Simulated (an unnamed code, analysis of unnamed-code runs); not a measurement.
# A hop of F in Ba2ZnF6 (I4/mmm), charge 0

Aim: the barrier of one jump in Ba2ZnF6 (I4/mmm) at charge 0: V_F hop (2.8 Å). The model is a cell of 36 host atoms with 1 F taken out; F is the atom that moves.

Method: plane-wave PAW DFT, LDA; nudged elastic band between two relaxed defect structures, in the unnamed code.

Most raw output is cut from this account.

## Step 1: Set-up

The cell holds 35 atoms: 8 Ba, 4 Zn and 23 F. Its edges and angles: a = 8.074 Å, b = 8.074 Å, c = 8.266 Å, α = 104.1°, β = 104.1°, γ = 90.0°. It derives from Ba2ZnF6 (space group I4/mmm). Nearest the centre at fractional (0.657, 0.532, 0.629): F25 at 1.42 Å, Ba1 at 2.32 Å, Ba19 at 2.32 Å, F34 at 2.47 Å, F17 at 2.47 Å, Ba29 at 2.75 Å, Zn30 at 3.05 Å, F32 at 3.05 Å.

The cell's shortest repeat is 8.1 Å.

## Step 2: Relaxation of the start point, charge 0

A barrier is counted from a minimum, so both ends are relaxed first. Small random displacements break the symmetry of the ideal sites, so that the defect can distort if it gains by it. The cell holds an odd number of electrons, so the run is spin-polarised with the moment held at 1 μB.

Input file q0_M1.start/input.yaml:

```yaml
crystal:
  lattice:
    - [0.0, -8.07388578, 0.0]
    - [8.07388578, 0.0, 0.0]
    - [-2.01847145, 2.01847145, 7.75712518]
  atoms:
    - { symbol: Ba, position: [0.42505015, 0.42505015, 0.7002006] }
    - { symbol: Ba, position: [0.07494985, 0.07494985, 0.2997994] }
    - { symbol: Zn, position: [0.25, 0.25, 0.0] }
    - { symbol: F, position: [0.31169821, 0.31169821, 0.24679284] }
    - { symbol: F, position: [0.18830179, 0.18830179, 0.75320716] }
    - { symbol: F, position: [0.25, 0.0, 0.0] }
    - { symbol: F, position: [0.125, 0.375, 0.5] }
    - { symbol: F, position: [0.375, 0.125, 0.5] }
[... 23 atom lines left out ...]
    - { symbol: F, position: [0.75, 0.5, 0.0] }
    - { symbol: F, position: [0.625, 0.875, 0.5] }
    - { symbol: F, position: [0.875, 0.625, 0.5] }
    - { symbol: F, position: [0.5, 0.75, 0.0] }
basis:
  ecutwfc: 420
  xc_grid: 2
hamiltonian:
  xc: lda
kpoints:
  mp_grid: { grid: [1, 1, 1] }
magnetization:
  spin_polarized: true
  initial_magnetization: 1
  spin_locking: { lock_magnetization: hard }
scf:
  occupations: { method: fixed }
  max_iter: 60
output:
  forces: true
relax:
  f_tol: 0.02
  max_steps: 70
  random_displacement: { amplitude: 0.03, seed: 7252 }
```

Command:

```console
$ dft run input.yaml --threads 4 --pin off --max-ram 7536MiB --backend cpu --events-out ev --progress --plain --runs-dir out
```

Elapsed: 33 s, on 4 threads of Arm Neoverse V1, shared host; peak memory 0.8 GiB.

Relaxation path:

```csv
step,energy less that of the first step (eV),largest force component (eV/Å)
1,0.0000,0.6280
2,0.1167,0.9835
3,-0.2585,0.3357
4,-0.3194,0.0552
5,-0.3692,0.2711
6,-0.4821,0.2266
7,-0.5190,0.0189
8,-0.5190,0.0191
9,-0.5196,0.0173
```

Relaxation step 2 was tried and not accepted.

The atoms that moved most (Å, from the sites as typed, ahead of the random displacement, the mean shift of all atoms taken out):

| atom | dx | dy | dz | length |
| --- | --- | --- | --- | --- |
| F35 | 0.476 | 0.040 | -0.019 | 0.479 |
| F32 | -0.037 | 0.468 | -0.041 | 0.472 |
| F24 | 0.042 | -0.451 | -0.005 | 0.453 |
| F18 | -0.447 | -0.043 | 0.006 | 0.449 |
| F27 | -0.446 | 0.010 | -0.001 | 0.446 |
| F15 | -0.012 | -0.442 | -0.021 | 0.443 |
| F6 | 0.014 | 0.430 | 0.016 | 0.431 |
| F9 | 0.429 | -0.012 | 0.025 | 0.430 |

The relaxed structure:

```xyz
35
Lattice="0.0000 -8.0739 0.0000 8.0739 0.0000 0.0000 -2.0185 2.0185 7.7571" Properties=species:S:1:pos:R:3 pbc="T T T"
Ba    1.9720   -1.9913    5.4222
Ba   -0.0099    0.0103    2.2803
Zn    2.0250   -2.0294    0.0244
F     2.0441   -2.0501    1.9232
F    -0.0046    0.0027    5.8630
F     0.0152   -1.5912    0.0134
F     1.9983    0.0071    3.8534
F    -0.0008   -2.0190    3.8441
F     2.4481   -0.0148    0.0216
Ba    6.0929   -1.9739    5.4343
Ba    4.0449    0.0063    2.3512
Zn    6.0513   -2.0297   -0.0003
F     6.0269   -2.0436    1.9120
F     4.0470    0.0033    5.8461
F     4.0254   -2.4633   -0.0241
F     6.0744    0.0063    3.8524
F     4.0315   -2.0446    3.9471
F     5.6090   -0.0463    0.0029
Ba    1.9849   -6.1021    5.4447
Ba   -0.0128   -4.0533    2.3406
Zn    2.0250   -6.0509   -0.0009
F     2.0462   -6.0301    1.9105
F    -0.0065   -4.0515    5.8451
F     0.0427   -6.5099   -0.0082
F     2.0555   -4.0594    3.9455
F    -0.0114   -6.0626    3.8587
F     1.5736   -4.0295   -0.0040
Ba    6.0989   -6.0924    5.4568
Ba    4.0488   -4.0505    2.3297
Zn    6.0521   -6.0516   -0.1680
F     6.0312   -6.0328    1.7894
F     4.0006   -5.5900   -0.0437
F     6.0172   -4.0414    3.9500
F     4.0573   -6.0315    3.9497
F     6.5327   -3.9999   -0.0223
```

Neighbours of F25 at the end:

```csv
atom,distance (Å)
Ba19,2.535
Ba1,2.543
Ba29,2.566
Ba20,2.618
F23,2.804
F34,2.810
F17,2.822
F22,2.833
F4,2.851
F26,2.880
```

Read from the output:

```yaml
free_energy: -77531.5059 eV
total_moment: 1 μB
integral_of_the_absolute_spin_density: 1.033 μB
spin_contamination: 9.24e-4
largest_move_from_the_ideal_geometry_of_this_structure_a_common_shift_of_the_far_atoms_taken_out: 0.5012 Å
```

The relaxation gained 0.520 eV and ended with a largest force component of 0.017 eV/Å.

## Step 3: Relaxation of the end point, charge 0

The end point is relaxed in the same cell and settings, so that the two energies compare.

Input file q0_M1.end/input.yaml:

```yaml
crystal:
  lattice:
    - [0.0, -8.07388578, 0.0]
    - [8.07388578, 0.0, 0.0]
    - [-2.01847145, 2.01847145, 7.75712518]
  atoms:
    - { symbol: Ba, position: [0.42505015, 0.42505015, 0.7002006] }
    - { symbol: Ba, position: [0.07494985, 0.07494985, 0.2997994] }
[... 14 atom lines left out ...]
    - { symbol: F, position: [0.375, 0.625, 0.5] }
    - { symbol: F, position: [0.0, 0.75, 0.0] }
    - { symbol: Ba, position: [0.92505015, 0.42505015, 0.7002006] }
[... 3 atom lines left out ...]
    - { symbol: F, position: [0.68830179, 0.18830179, 0.75320716] }
[... 1 atom line left out ...]
    - { symbol: F, position: [0.689682, 0.689682, 0.758728] }
[... 3 atom lines left out ...]
    - { symbol: Ba, position: [0.57494985, 0.57494985, 0.2997994] }
    - { symbol: Zn, position: [0.75, 0.75, 0.0] }
[... 1 atom line left out ...]
    - { symbol: F, position: [0.75, 0.5, 0.0] }
    - { symbol: F, position: [0.625, 0.875, 0.5] }
    - { symbol: F, position: [0.875, 0.625, 0.5] }
    - { symbol: F, position: [0.5, 0.75, 0.0] }
basis:
  ecutwfc: 420
  xc_grid: 2
hamiltonian:
  xc: lda
kpoints:
  mp_grid: { grid: [1, 1, 1] }
magnetization:
  spin_polarized: true
  initial_magnetization: 1
  spin_locking: { lock_magnetization: hard }
scf:
  occupations: { method: fixed }
  max_iter: 60
output:
  forces: true
relax:
  f_tol: 0.02
  max_steps: 70
  random_displacement: { amplitude: 0.03, seed: 7252 }
```

Wall time 28 s (4 threads); peak memory 0.79 GiB.

The steps of the relaxation:

| step | energy less that of the first step (eV) | largest force component (eV/Å) |
| --- | --- | --- |
| 1 | 0.0000 | 0.8087 |
| 2 | -0.0263 | 0.7435 |
| 3 | -0.3698 | 0.3093 |
| 4 | -0.5026 | 0.1111 |
| 5 | -0.5543 | 0.1297 |
| 6 | -0.5916 | 0.0320 |
| 7 | -0.5949 | 0.0095 |

The atoms that moved most (Å, from the sites as typed, ahead of the random displacement, the mean shift of all atoms taken out):

```
atom      dx      dy      dz  length
 F27  -0.414  -0.002  -0.207   0.463
 F32   0.003   0.432   0.140   0.454
 F35   0.431   0.000  -0.049   0.434
  F6   0.000   0.425   0.056   0.429
 F18  -0.424  -0.002  -0.006   0.424
 F24  -0.001  -0.389  -0.146   0.416
  F9   0.347   0.000   0.224   0.413
 F15   0.002  -0.407   0.000   0.407
```

Neighbours of F25 at the end:

| atom | distance (Å) |
| --- | --- |
| Zn30 | 1.958 |
| Ba1 | 2.716 |
| Ba19 | 2.736 |
| F17 | 2.762 |
| F32 | 2.765 |
| F34 | 2.771 |
| F18 | 2.824 |
| F35 | 2.884 |

Read from the output:

| Quantity | Value |
| --- | --- |
| free energy | -77531.1230 eV |
| total moment | 1 μB |
| integral of the absolute spin density | 1.038 μB |
| spin contamination | 2.50e-4 |
| largest move from the ideal geometry of this structure, a common shift of the far atoms taken out | 0.4637 Å |

The relaxation gained 0.595 eV and ended with a largest force component of 0.0095 eV/Å. The end lies 0.383 eV above the start.

## Step 4: Nudged elastic band, charge 0

5 movable images are laid between the ends on a pair-potential path, which keeps atoms from colliding in the first guess. Each image feels the true force across the path and a spring force along it. The highest image is set to climb to the top of the path.

This step: plane-wave PAW DFT, LDA; nudged elastic band between two relaxed defect structures.

Input file q0_M1.neb/input.yaml:

```yaml
crystal:
  lattice:
    - [0.0, -8.07388578, 0.0]
    - [8.07388578, 0.0, 0.0]
    - [-2.01847145, 2.01847145, 7.75712518]
  atoms:
    - { symbol: Ba, position: [0.42137825, 0.41899123, 0.69899625] }
    - { symbol: Ba, position: [0.07221419, 0.0722695, 0.2939609] }
    - { symbol: Zn, position: [0.25213709, 0.25159058, 0.00314996] }
    - { symbol: F, position: [0.3159054, 0.31515627, 0.24792953] }
    - { symbol: F, position: [0.18862198, 0.1883841, 0.75582695] }
    - { symbol: F, position: [0.19750466, 0.00231942, 0.00172314] }
    - { symbol: F, position: [0.12331268, 0.37168511, 0.49675474] }
    - { symbol: F, position: [0.37395116, 0.12378586, 0.49555608] }
    - { symbol: F, position: [0.00252525, 0.30391069, 0.00278688] }
    - { symbol: Ba, position: [0.41961267, 0.92978082, 0.70055061] }
    - { symbol: Ba, position: [0.07499805, 0.5767618, 0.3031027] }
    - { symbol: Zn, position: [0.2513798, 0.74948532, -3.322e-05] }
    - { symbol: F, position: [0.31473094, 0.80808287, 0.24647797] }
    - { symbol: F, position: [0.18800752, 0.68965967, 0.75364041] }
    - { symbol: F, position: [0.30432221, 0.49779809, -0.00310248] }
    - { symbol: F, position: [0.12336923, 0.87650169, 0.49662199] }
    - { symbol: F, position: [0.38045112, 0.62653592, 0.50883947] }
    - { symbol: F, position: [0.00583119, 0.69480343, 0.0003706] }
    - { symbol: Ba, position: [0.93126176, 0.42132172, 0.7018954] }
    - { symbol: Ba, position: [0.57746033, 0.073846, 0.30174134] }
    - { symbol: Zn, position: [0.74941286, 0.25077843, -0.0001176] }
    - { symbol: F, position: [0.80843757, 0.3150041, 0.24629511] }
    - { symbol: F, position: [0.69018739, 0.18757111, 0.75351548] }
    - { symbol: F, position: [0.80602116, 0.00503075, -0.00105472] }
    - { symbol: F, position: [0.62994076, 0.38174617, 0.50862856] }
    - { symbol: F, position: [0.87525422, 0.1229526, 0.49743901] }
    - { symbol: F, position: [0.49895104, 0.19476884, -0.00051478] }
    - { symbol: Ba, position: [0.9304401, 0.93124522, 0.70345121] }
    - { symbol: Ba, position: [0.57675964, 0.57655356, 0.30033549] }
    - { symbol: Zn, position: [0.74410788, 0.74417426, -0.0216578] }
    - { symbol: F, position: [0.80486998, 0.80467238, 0.2306776] }
    - { symbol: F, position: [0.69095392, 0.49409611, -0.00562891] }
    - { symbol: F, position: [0.62785782, 0.87256647, 0.50921422] }
    - { symbol: F, position: [0.87433057, 0.62981405, 0.50916781] }
    - { symbol: F, position: [0.49469465, 0.80840265, -0.00287113] }
basis:
  ecutwfc: 420
  xc_grid: 2
hamiltonian:
  xc: lda
kpoints:
  mp_grid: { grid: [1, 1, 1] }
magnetization:
  spin_polarized: true
  initial_magnetization: 1
  spin_locking: { lock_magnetization: hard }
scf:
  occupations: { method: fixed }
  max_iter: 60
output:
  forces: true
neb:
  images: 5
  f_tol: 0.05
  climbing: true
  initial_path: idpp
  max_iterations: 45
  order_check: false
  final_atoms:
    - { symbol: Ba, position: [0.42441886, 0.42372138, 0.70924089] }
    - { symbol: Ba, position: [0.07439176, 0.07604087, 0.29858123] }
[... 1 atom line left out ...]
    - { symbol: F, position: [0.35488868, 0.31058423, 0.2532432] }
[... 12 atom lines left out ...]
    - { symbol: F, position: [0.37933209, 0.61652094, 0.50123274] }
    - { symbol: F, position: [0.00158886, 0.69669679, -0.00094087] }
    - { symbol: Ba, position: [0.93850207, 0.42604891, 0.70642547] }
[... 3 atom lines left out ...]
    - { symbol: F, position: [0.69879484, 0.22404508, 0.75008468] }
[... 1 atom line left out ...]
    - { symbol: F, position: [0.68812344, 0.64971015, 0.745027] }
[... 3 atom lines left out ...]
    - { symbol: Ba, position: [0.5753742, 0.57996017, 0.2974202] }
    - { symbol: Zn, position: [0.75044806, 0.74683918, -0.00520883] }
[... 1 atom line left out ...]
    - { symbol: F, position: [0.70249342, 0.50425261, 0.01792544] }
    - { symbol: F, position: [0.62827268, 0.8760886, 0.50597463] }
    - { symbol: F, position: [0.87348297, 0.6205049, 0.49910993] }
    - { symbol: F, position: [0.49992379, 0.80116502, -0.0065002] }
```

Wall time 4 min (4 threads); peak memory 2.5 GiB.

Images along the path:

```csv
image,path (Å),energy (eV),"F25: x, y, z (Å)"
0,0.000,0.0000,"2.056, -4.059, 3.945"
1,0.472,0.0955,"2.256, -4.063, 4.156"
2,0.944,0.3533,"2.579, -4.065, 4.455"
3,1.416,0.5752,"2.905, -4.064, 4.780"
4,1.895,0.6744,"3.198, -4.060, 5.151"
5,2.366,0.5215,"3.427, -4.063, 5.534"
6,2.839,0.3829,"3.742, -4.052, 5.779"
```

This step gave:

```yaml
free_energy: -77530.8315 eV
total_moment: 1 μB
integral_of_the_absolute_spin_density: 1.037 μB
spin_contamination: 5.53e-4
barrier_forward: 0.6744 eV
barrier_backward: 0.2915 eV
end_less_start: 0.3829 eV
hop_length: 2.491 Å
```

Track of the atom that was set to move:

| image | x (Å) | y (Å) | z (Å) | nearest neighbour | distance (Å) |
| --- | --- | --- | --- | --- | --- |
| 0 | 2.056 | -4.059 | 3.945 | Ba | 2.535 |
| 1 | 2.256 | -4.063 | 4.156 | Ba | 2.473 |
| 2 | 2.579 | -4.065 | 4.455 | Ba | 2.421 |
| 3 | 2.905 | -4.064 | 4.78 | Ba | 2.423 |
| 4 | 3.198 | -4.06 | 5.151 | Ba | 2.467 |
| 5 | 3.427 | -4.063 | 5.534 | Zn | 2.152 |
| 6 | 3.742 | -4.052 | 5.779 | Zn | 1.958 |

The band met its tolerance of 0.05 eV/Å after 7 iterations, with image 4 on top (the start counts as 0). F25, which moves farthest between the ends, has 4 Ba at 2.53 to 2.62 Å and 7 F at 2.80 to 2.90 Å nearest at the start and 2 Ba at 2.47 Å, 2 F at 2.58 Å and 1 Zn at 2.59 Å at the top.

(Part 1 of 2 ends here.)

[Logs are printed without paths, hosts, clocks, repeated set-up lines and the standing remarks that a program may print on its own settings, such as how far it seeks lower states.]

[Hosts, paths, dates, database ids (printed as entryN), source tags and the programs' standing remarks are cut or masked in the printed files.]
